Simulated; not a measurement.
# C_i (6-fold void) in SiC (P6_3mc), charge −2, part 2 of 2

Wanted: the geometry of C_i (6-fold void) at charge −2 in SiC (P6_3mc), and the states that it brings. We take a cell of 108 host atoms with 1 C put in.

Plane-wave PAW DFT, r2SCAN and PBEsol; relaxation and single points of a defect supercell at fixed charge in a uniform background.

So far: The structure; Relaxing the atoms, r2SCAN.

## 2. Relaxing the atoms, r2SCAN (continued)

Level of this step: plane-wave PAW DFT, r2SCAN; relaxation of all atoms of a defect supercell at fixed charge in a uniform background; PAW set soft_1.

Step by step:

```csv
step,energy less that of the first step (eV),largest force component (eV/Å)
1,0.0000,2.6988
2,-3.3510,1.2916
3,-4.5476,0.7830
4,-4.8108,0.3295
5,-4.8036,1.3739
6,-4.8634,0.1948
7,-4.8921,0.3807
8,-4.9130,0.3212
9,-5.1538,2.0929
10,-5.9730,1.5321
11,-6.1195,2.1338
12,-6.6122,1.2163
13,-6.9074,1.7409
14,-7.2444,0.8965
15,-7.2805,0.2934
16,-7.2415,0.6112
17,-7.3011,0.1996
18,-7.2898,0.2503
19,-7.3030,0.1132
20,-7.3041,0.0272
21,-7.3045,0.0087
```

Relaxation steps 5, 16, 18 were tried and not accepted.

The atoms that moved most (Å, from the sites as typed, ahead of the random displacement):

```csv
atom,dx,dy,dz,length
C109,1.102,-0.380,0.877,1.458
C11,0.048,-0.439,0.254,0.510
Si53,-0.037,0.367,-0.189,0.415
C56,-0.024,0.191,-0.167,0.255
Si2,-0.069,0.071,0.098,0.140
Si3,0.029,-0.078,0.103,0.133
Si14,-0.052,0.080,-0.072,0.120
C23,-0.045,0.107,0.002,0.116
```

The largest force component ends at 0.0087 eV/Å, within the tolerance of 0.02 eV/Å. The energy fell by 7.30 eV, counted from the randomly displaced start.

Neighbours of C109 at the end:

```csv
atom,distance (Å)
C11,1.431
Si53,1.689
Si5,1.805
Si2,2.419
Si41,2.484
C56,2.503
C23,2.634
C8,2.655
```

Among the bonds that opened: C11–Si53 1.89 to 2.80 Å.

Among the atoms that came to bonding distance: C11–C109 1.43 Å (from 2.38).

## 3. Single point

Defect states can disperse in a cell of this size, so the energy is taken again at a 2×2×2 shifted mesh, on the relaxed structure. This run also reports how far each state near the gap is spread, and the spin density at the nuclei.

The sampling is now a 2×2×2 shifted mesh.

File qm2_M2.point/input.yaml:

```yaml
crystal:
  checkpoint: "../qm2_M2.relax.run"
  host: checkpoint
total_charge: -2
basis:
  ecutwfc: 500
  xc_grid: 2
hamiltonian:
  xc: r2scan
  pseudopotentials: { kind: paw, paw: { folder: soft_1 } }
kpoints:
  mp_grid: { grid: [2, 2, 2], shift: [0.5, 0.5, 0.5] }
magnetization:
  spin_polarized: true
  initial_magnetization: 2
  spin_locking: { lock_magnetization: hard }
scf:
  occupations: { method: fermi_dirac, width: 0.01 }
  max_iter: 80
output:
  forces: true
  eigenvalues: true
  charged_corrections:
    epsilon: [7.09, 7.09, 7.35]
    static_epsilon: [10.43, 10.43, 10.95]
    defect_position: [0.111111, 0.222222, 0.437048]
  eigenstates: { localisation: true }
  populations: true
  efg: {}
checkpoint:
  read: "../qm2_M2.relax.run"
  write: "../qm2_M2.point.run"
  compress: false
  write_wavefunctions: false
  write_every: 100000
```

Command:

```console
> dft run input.yaml --threads 4 --pin off --max-ram 15073MiB --backend cpu --events-out ev --progress --plain --runs-dir out
```

Numbers of over 12 decimals in the logs are rounded to 6 here.

The program printed:

```text
[...]
crystal.checkpoint: the structure is that of <dir>, a `relax` run, at its step 21: its result, under r2scan at a charge of -2 e; 109 atoms read, 0 with a starting moment; crystal.structure_sha256 for this input is
[...]
Crystal: 109 atoms, lattice volume = 1116.095 Å³
Basis set: ecut = 500 eV, 28399 PW (Γ), exchange–correlation on 144×144×240 points (8 copies of the dense FFT grid, shifted against one another)
Bands: 329, of which v1, the nominal top of the filled ones, is band 219 counted from 1 (218 counted from 0)
Symmetry: 1 space group operations
[...]
k-points: 4 of 8 (time reversal used)
[...]
Stability of the state it starts from, as read at its close in the collinear treatment: not read, because the mixer in use, unlike msr1, does not test its closes by its own steps (another_mixer); its run was given moments
Starting moments: Σ|m| = 2 μB on 109 of 109 sites; this step starts from the density that it was given
[...]
SCF iter  12: F=-48352.983166 eV  HF=-48352.983166 eV  |F-HF|=2.82e-9  |Δ(HF+E_count)|=   1.56e-9  Δρ=6.72e-7 (↑6.64e-7 ↓6.72e-7)  dr2=1.37e-8  dr2_τ=5.81e-11  dr2_m=1.95e-10  M=2.000 μB ∫|m|=2.143 μB  ethr=8.42e-12  ⟨swp⟩=3.0  Hψ=5737  notcnv=0
SCF 1 converged in 12 iterations: F = -48352.983166 eV  dr2 = 1.37e-8
[...]
this state was not tested for a lower state beside it, because the mixer in use, unlike msr1, does not test its closes by its own steps (another_mixer; see scf.mixing.algorithm and scf.lower_state_search)
SCF converged after 12 iterations
Magnetization: 2.0000 μB (220.0000 up, 218.0000 down)
Absolute magnetization: 2.1477 μB (∫|ρ↑−ρ↓|, with the PAW one-centre terms)
[...]
Per-site moments (μB) at R_I (Å): [(0.00153101, 0.775591), (0.00714525, 0.782699), (0.015670, 0.732124), [... 106 left out ...]
Free energy (F): -48352.983166 eV
[...]
Internal energy: -48352.979003 eV  (E = F + TS)
E sigma→0 (E₀):  -48352.981085 eV
Entropy (-TS):   -0.004163 eV (-0.038 meV/atom)
Fermi energy:    12.112701 (↑ 12.242269, ↓ 11.581299) eV
[...]
--- Forces (eV/Å), atoms counted from 1 ---
  atom   1  Si     0.08098523    -0.04626030     0.04483922
  atom   2  Si    -0.10180872     0.07784673     0.04227237
  [... 2 atoms left out ...]
  atom   5  Si    -0.11560557    -0.14399354    -0.02056131
  [... 2 atoms left out ...]
  atom   8  C      0.21222816     0.01482794     0.11494927
  [... 8 atoms left out ...]
  atom  17  Si     0.07105059     0.01047530     0.05745860
  [... 2 atoms left out ...]
  atom  20  C      0.09723587    -0.06410135    -0.03500596
  [... 32 atoms left out ...]
  atom  53  Si     0.08804218     0.30294166    -0.08072488
  [... 2 atoms left out ...]
  atom  56  C      0.09477899    -0.12602016     0.00374385
  [... 17 atoms left out ...]
  atom  74  Si    -0.02910102     0.04506486     0.00906130
  [... 8 atoms left out ...]
  atom  83  C      0.00456050     0.05930325    -0.08248378
  [... 25 atoms left out ...]
  atom 109  C      0.32586557    -0.19277206     0.30322981
  max |Σ_I F_I| component: 1.88e-2 eV/Å
--- PAW observables at the nuclei: V_zz in 10²¹ V/m², potentials from the cell's mean, atoms counted from 1 ---
  [... 2 lines on atoms farther from the defect left out ...]
  atom   2  Si V_zz =    +2.070401   η = 0.4020   by run symmetry: allowed
            electrostatic potential = -1361.391719 V   contact ρ = 12850.972902 e/Å³   contact ρ_s (e/Å³): all electrons -0.043178, valence -0.039269
  [... 4 lines on atoms farther from the defect left out ...]
  atom   5  Si V_zz =    -2.838726   η = 0.3472   by run symmetry: allowed
[...]
atom   8  C  V_zz =    -0.556179   η = 0.8611   by run symmetry: allowed
[...]
atom  17  Si V_zz =    +0.813269   η = 0.4541   by run symmetry: allowed
[...]
atom  20  C  V_zz =    +0.233417   η = 0.3140   by run symmetry: allowed
[...]
atom  53  Si V_zz =    -4.063964   η = 0.1061   by run symmetry: allowed
[...]
atom  56  C  V_zz =    +1.104014   η = 0.7554   by run symmetry: allowed
[...]
atom  74  Si V_zz =    -0.855996   η = 0.3043   by run symmetry: allowed
[...]
atom  83  C  V_zz =    -0.355660   η = 0.3074   by run symmetry: allowed
[...]
atom 109  C  V_zz =    +3.660530   η = 0.7057   by run symmetry: allowed
[...]
F Makov-Payne    = n/a  (the rows are of the electrons' constant alone; dft place-levels tells what screens the charge)
[...]
--- Band table (eV; the first three rows and the last of 8) ---
[...]
[... further k-points left out ...]
--- Löwdin populations: 109 sites ---
  site symbol       q [e]    m [muB]
     0     Si      2.9497     0.0056
     1     Si      2.9606     0.0283
  [... 2 atoms left out ...]
     4     Si      2.8649    -0.0083
  [... 2 atoms left out ...]
     7      C      4.9898     0.0216
  [... 8 atoms left out ...]
    16     Si      2.9488     0.0052
  [... 2 atoms left out ...]
    19      C      4.9867     0.0047
  [... 32 atoms left out ...]
    52     Si      2.9499    -0.0177
  [... 2 atoms left out ...]
    55      C      4.9765     0.0453
  [... 17 atoms left out ...]
    73     Si      2.9467     0.0115
  [... 8 atoms left out ...]
    82      C      4.9809     0.0132
  [... 25 atoms left out ...]
   108      C      4.6237     0.6245
  spilling = 0.010844 (of n_electrons = 438.000000)
```

It took 8.4 min on 4 threads of Arm Neoverse V2, shared host; peak memory 9.1 GiB.

The column dr2 measures how far the density is from self-consistency, as an energy; F and HF (Harris–Foulkes) agree once it is small.

Under r2SCAN at a 2×2×2 shifted mesh the largest force component on this structure is 0.33 eV/Å, so it isn't at rest in these settings.

States next to the filling edge at the first k-point, on the run's own zero (eigenstates.tsv). The participation number counts the atoms that a state is spread over, of 109; bands count from 0.

```csv
spin,band,energy (eV),occupation,participation,largest share on,share
down,212,8.932,1.00,76.9,C69,0.02
down,213,8.963,1.00,69.7,C10,0.04
down,214,9.037,1.00,73.0,C8,0.03
down,215,9.161,1.00,73.8,C109,0.04
down,216,9.335,1.00,18.2,C109,0.14
down,217,11.167,1.00,8.1,C11,0.24
down,218,12.095,0.00,17.4,C109,0.22
down,219,12.323,0.00,90.0,Si52,0.02
down,220,12.453,0.00,81.7,C109,0.05
down,221,12.608,0.00,96.4,Si63,0.02
down,222,12.729,0.00,84.1,C109,0.05
up,214,9.010,1.00,73.8,C8,0.03
up,215,9.116,1.00,45.0,C109,0.08
up,216,9.234,1.00,38.5,C109,0.07
up,217,10.864,1.00,6.5,C109,0.36
up,218,11.038,1.00,8.1,C11,0.24
up,219,12.224,0.86,87.2,Si52,0.02
up,220,12.356,0.00,97.1,Si64,0.02
up,221,12.550,0.00,92.7,Si63,0.02
up,222,12.613,0.00,92.4,Si15,0.02
up,223,12.898,0.00,101.4,Si63,0.02
up,224,13.287,0.00,95.1,Si53,0.03
```

Löwdin populations of the atoms near the centre, and their excess over far atoms of the same element, which can also hold differences between inequivalent host sites (the log counts sites from 0):

```csv
atom,distance from the centre (Å),electrons,excess
C109,1.46,4.624,-0.364
Si17,1.99,2.949,-0.009
Si5,2.00,2.865,-0.092
C20,2.04,4.987,-0.001
C8,2.08,4.990,0.002
Si53,2.10,2.950,-0.007
C56,2.17,4.977,-0.012
Si2,2.24,2.961,0.003
```

The largest moments in the atoms' spheres: C109 0.22, C23 0.04, C56 0.03, C11 0.02, C35 0.02, Si3 0.02 μB.

Isotropic hyperfine couplings from the contact spin densities (Fermi contact term with core polarisation, no dipolar part), the largest:

```csv
atom,isotope,distance from the centre (Å),contact spin density (e/Å³),A (MHz)
Si41,29Si,3.75,0.772,-50.8
Si3,29Si,4.02,0.753,-49.6
C109,13C,1.46,0.529,44.0
C23,13C,2.46,0.312,26.0
C56,13C,2.17,0.226,18.9
C35,13C,4.92,0.171,14.3
C70,13C,5.84,0.170,14.1
C36,13C,6.72,0.165,13.8
C96,13C,8.03,0.163,13.6
C82,13C,3.91,0.155,12.9
```

## 4. Levels and charges at this geometry, PBEsol

PBEsol on the same structure is run to see how far the result rests on the functional, though not on the errors that semilocal functionals share. This run also reports how far each state near the gap is spread, and the spin density at the nuclei.

qm2_M2.pbesol/input.yaml, as its differences from qm2_M2.point/input.yaml of step 3:

```diff
@@ -5,7 +5,7 @@
 basis:
-  ecutwfc: 500
+  ecutwfc: 420
   xc_grid: 2
 hamiltonian:
-  xc: r2scan
-  pseudopotentials: { kind: paw, paw: { folder: soft_1 } }
+  xc: pbesol
+  pseudopotentials: { kind: paw, paw: { folder: soft_1 }, xc_functional: pbe }
 kpoints:
@@ -30,4 +30,3 @@
 checkpoint:
-  read: "../qm2_M2.relax.run"
-  write: "../qm2_M2.point.run"
+  write: "../qm2_M2.pbesol.run"
   compress: false
```

The program printed:

```text
[...]
Crystal: 109 atoms, lattice volume = 1116.095 Å³
Basis set: ecut = 420 eV, 21747 PW (Γ), exchange–correlation on 128×128×216 points (8 copies of the dense FFT grid, shifted against one another)
Bands: 329, of which v1, the nominal top of the filled ones, is band 219 counted from 1 (218 counted from 0)
Symmetry: 1 space group operations
[...]
k-points: 4 of 8 (time reversal used)
[...]
Starting moments: Σ|m| = 2 μB on 1 of 109 sites
[...]
SCF iter   1: F=—  HF=-47219.154047 eV  |F-HF|=—  |Δ(HF+E_count)|=         —  Δρ=7.33e-2 (↑7.21e-2 ↓7.33e-2)  dr2=2.87e2  dr2_m=4.94e-1  M=2.000 μB ∫|m|=2.086 μB  β_m=0.30  ethr=3.10e-3  ⟨swp⟩=6.0  Hψ=12120  notcnv=0  defer=646
[...]
atom  83  C  V_zz =    -0.294218   η = 0.3569   by run symmetry: allowed
[...]
atom 109  C  V_zz =    +3.587890   η = 0.6112   by run symmetry: allowed
[...]
--- Band table (eV; the first three rows and the last of 8) ---
[...]
[... further k-points left out ...]
--- Löwdin populations: 109 sites ---
  site symbol       q [e]    m [muB]
     0     Si      3.0166     0.0064
     1     Si      3.0276     0.0326
[...]
4     Si      2.9308    -0.0027
[...]
7      C      4.9275     0.0208
[...]
16     Si      3.0160     0.0070
[...]
19      C      4.9264     0.0065
[...]
52     Si      3.0132    -0.0075
  [... 2 atoms left out ...]
    55      C      4.9145     0.0433
  [... 17 atoms left out ...]
    73     Si      3.0136     0.0116
  [... 8 atoms left out ...]
    82      C      4.9195     0.0132
  [... 25 atoms left out ...]
   108      C      4.5882     0.5466
  spilling = 0.010285 (of n_electrons = 438.000000)
[key lines of the parts left out:]
SCF converged after 12 iterations
Magnetization: 2.0000 μB (220.0000 up, 218.0000 down)
Free energy (F): -47127.486531 eV
Fermi energy:    11.645933 (↑ 11.836075, ↓ 11.247347) eV
```

Run time: 6 min. Hardware: 4 threads; peak memory 6.9 GiB.

Under PBEsol at a 2×2×2 shifted mesh the largest force component on this structure is 0.72 eV/Å, so it isn't at rest in these settings.

The largest moments in the atoms' spheres: C109 0.19, C23 0.04, C11 0.03, C56 0.03, C35 0.02, Si41 0.02 μB.

Isotropic hyperfine couplings from the contact spin densities (Fermi contact term with core polarisation, no dipolar part), the largest:

```csv
atom,isotope,distance from the centre (Å),contact spin density (e/Å³),A (MHz)
Si41,29Si,3.75,0.688,-45.3
Si3,29Si,4.02,0.677,-44.6
C23,13C,2.46,0.271,22.6
C109,13C,1.46,0.240,20.0
C56,13C,2.17,0.183,15.2
```

From the caveats of place-levels on the r2SCAN run of this state at a 2×2×2 shifted mesh, each cut to its opening words:

- charge −2 (2 μB): it parts from the run at its places by a charge that spreads by about 1.9 Å along one vector (1.4 Å or more is wide), by the spins about the atoms, where the [...]
- charge −2 (2 μB): its alignment with the host at atomic sites is doubtful: the mean over the far sites moves by -0.1351 eV from their farther parts to their nearer, more than [...]
- charge −2 (2 μB): the host's ions (past the first shell or, of a walk that freed a part, those that it held) aren't shown at rest: they stand up to 0.140 Å off their sites, 0.81 [...]
- charge −2 (2 μB): its sublattices stand up to 0.0340 Å off the host's, which by the two runs' forces adds about +0.04 eV to its energy against the host's, and moves the band [...]
- charge −2 (2 μB): its moments are held at its close (magnetization.spin_locking), by a field of 0.124 eV a Bohr magneton, and its energy and levels are of the state that this [...]
- charge −2 (2 μB): flagged: stability check not made

## 5. Results

| Item | Value |
| --- | --- |
| charge | −2 |
| total moment | 2.00 μB, locked in the input |
| energy over the lowest state of this charge, uncorrected | 0.39 eV |
| energy gained in the first finished relaxation of this state as set up | 7.30 eV, from the start as set up |
| largest displacement from the places given at the start (r2SCAN) | 1.46 Å |
| neighbours of C109 (r2SCAN) | C 1.43, Si 1.69, Si 1.81, Si 2.42, Si 2.48, C 2.50 Å |
| states at the filling edge (r2SCAN, 2×2×2 shifted mesh) | filled in part |
| states at the filling edge (PBEsol, 2×2×2 shifted mesh) | filled in part |

In words: At charge −2 the cell relaxes by 7.30 eV from its start (a figure that depends in part on that start) in its first finished relaxation; after the last one (r2SCAN) atoms stand up to 1.46 Å from the places given at the start. place-levels (r2SCAN) holds charge −2 at 0 μB (lowest) and 2 μB (0.26 eV over the lowest), and puts (−1/−2) at 2.59 eV (with band filling) (no change of the lowest state) and (−2/−3) at 2.37 eV (with band filling) (no change of the lowest state) above the valence top, with a gap of 2.37 eV. Another run of this charge, with another spin or start, lies 0.39 eV lower under r2SCAN at a 2×2×2 shifted mesh, so this is not the ground state. The energy fell by 7.304 eV from the randomly displaced start; against the sites as typed, C109 ends farthest off, by 1.46 Å. C109 ends 1.46 Å from where it was put, so the defect's name tells the start alone. Under r2SCAN at a 2×2×2 shifted mesh the largest force component on this structure is 0.33 eV/Å, so it isn't at rest in these settings. Under r2SCAN at a 2×2×2 shifted mesh, some levels at the filling edge are filled in part, under a smearing of 0.01 eV. Under r2SCAN the spin or a carrier reads as spread out; as far as it is, those hyperfine couplings shrink as the cell grows and aren't those of a centre alone. Under PBEsol at a 2×2×2 shifted mesh, some levels at the filling edge are filled in part, under a smearing of 0.01 eV. What this leaves open (r2SCAN results): r2SCAN makes the gap too small and tends to spread out bound carriers; force components of up to 0.33 eV/Å remain in a run at the final settings.

[Logs are printed without paths, hosts, clocks, repeated set-up lines and the standing remarks that a program may print on its own settings, such as how far it seeks lower states.]

[Hosts, paths, dates, database ids (printed as entryN), source tags and the programs' standing remarks are cut or masked in the printed files.]

[A defect's name tells the site on which it was built; relaxed atoms can leave that site.]

[For some hosts the program warned that the k-mesh of the response run may be too coarse for force constants and the static dielectric constant; such warnings are not shown here.]
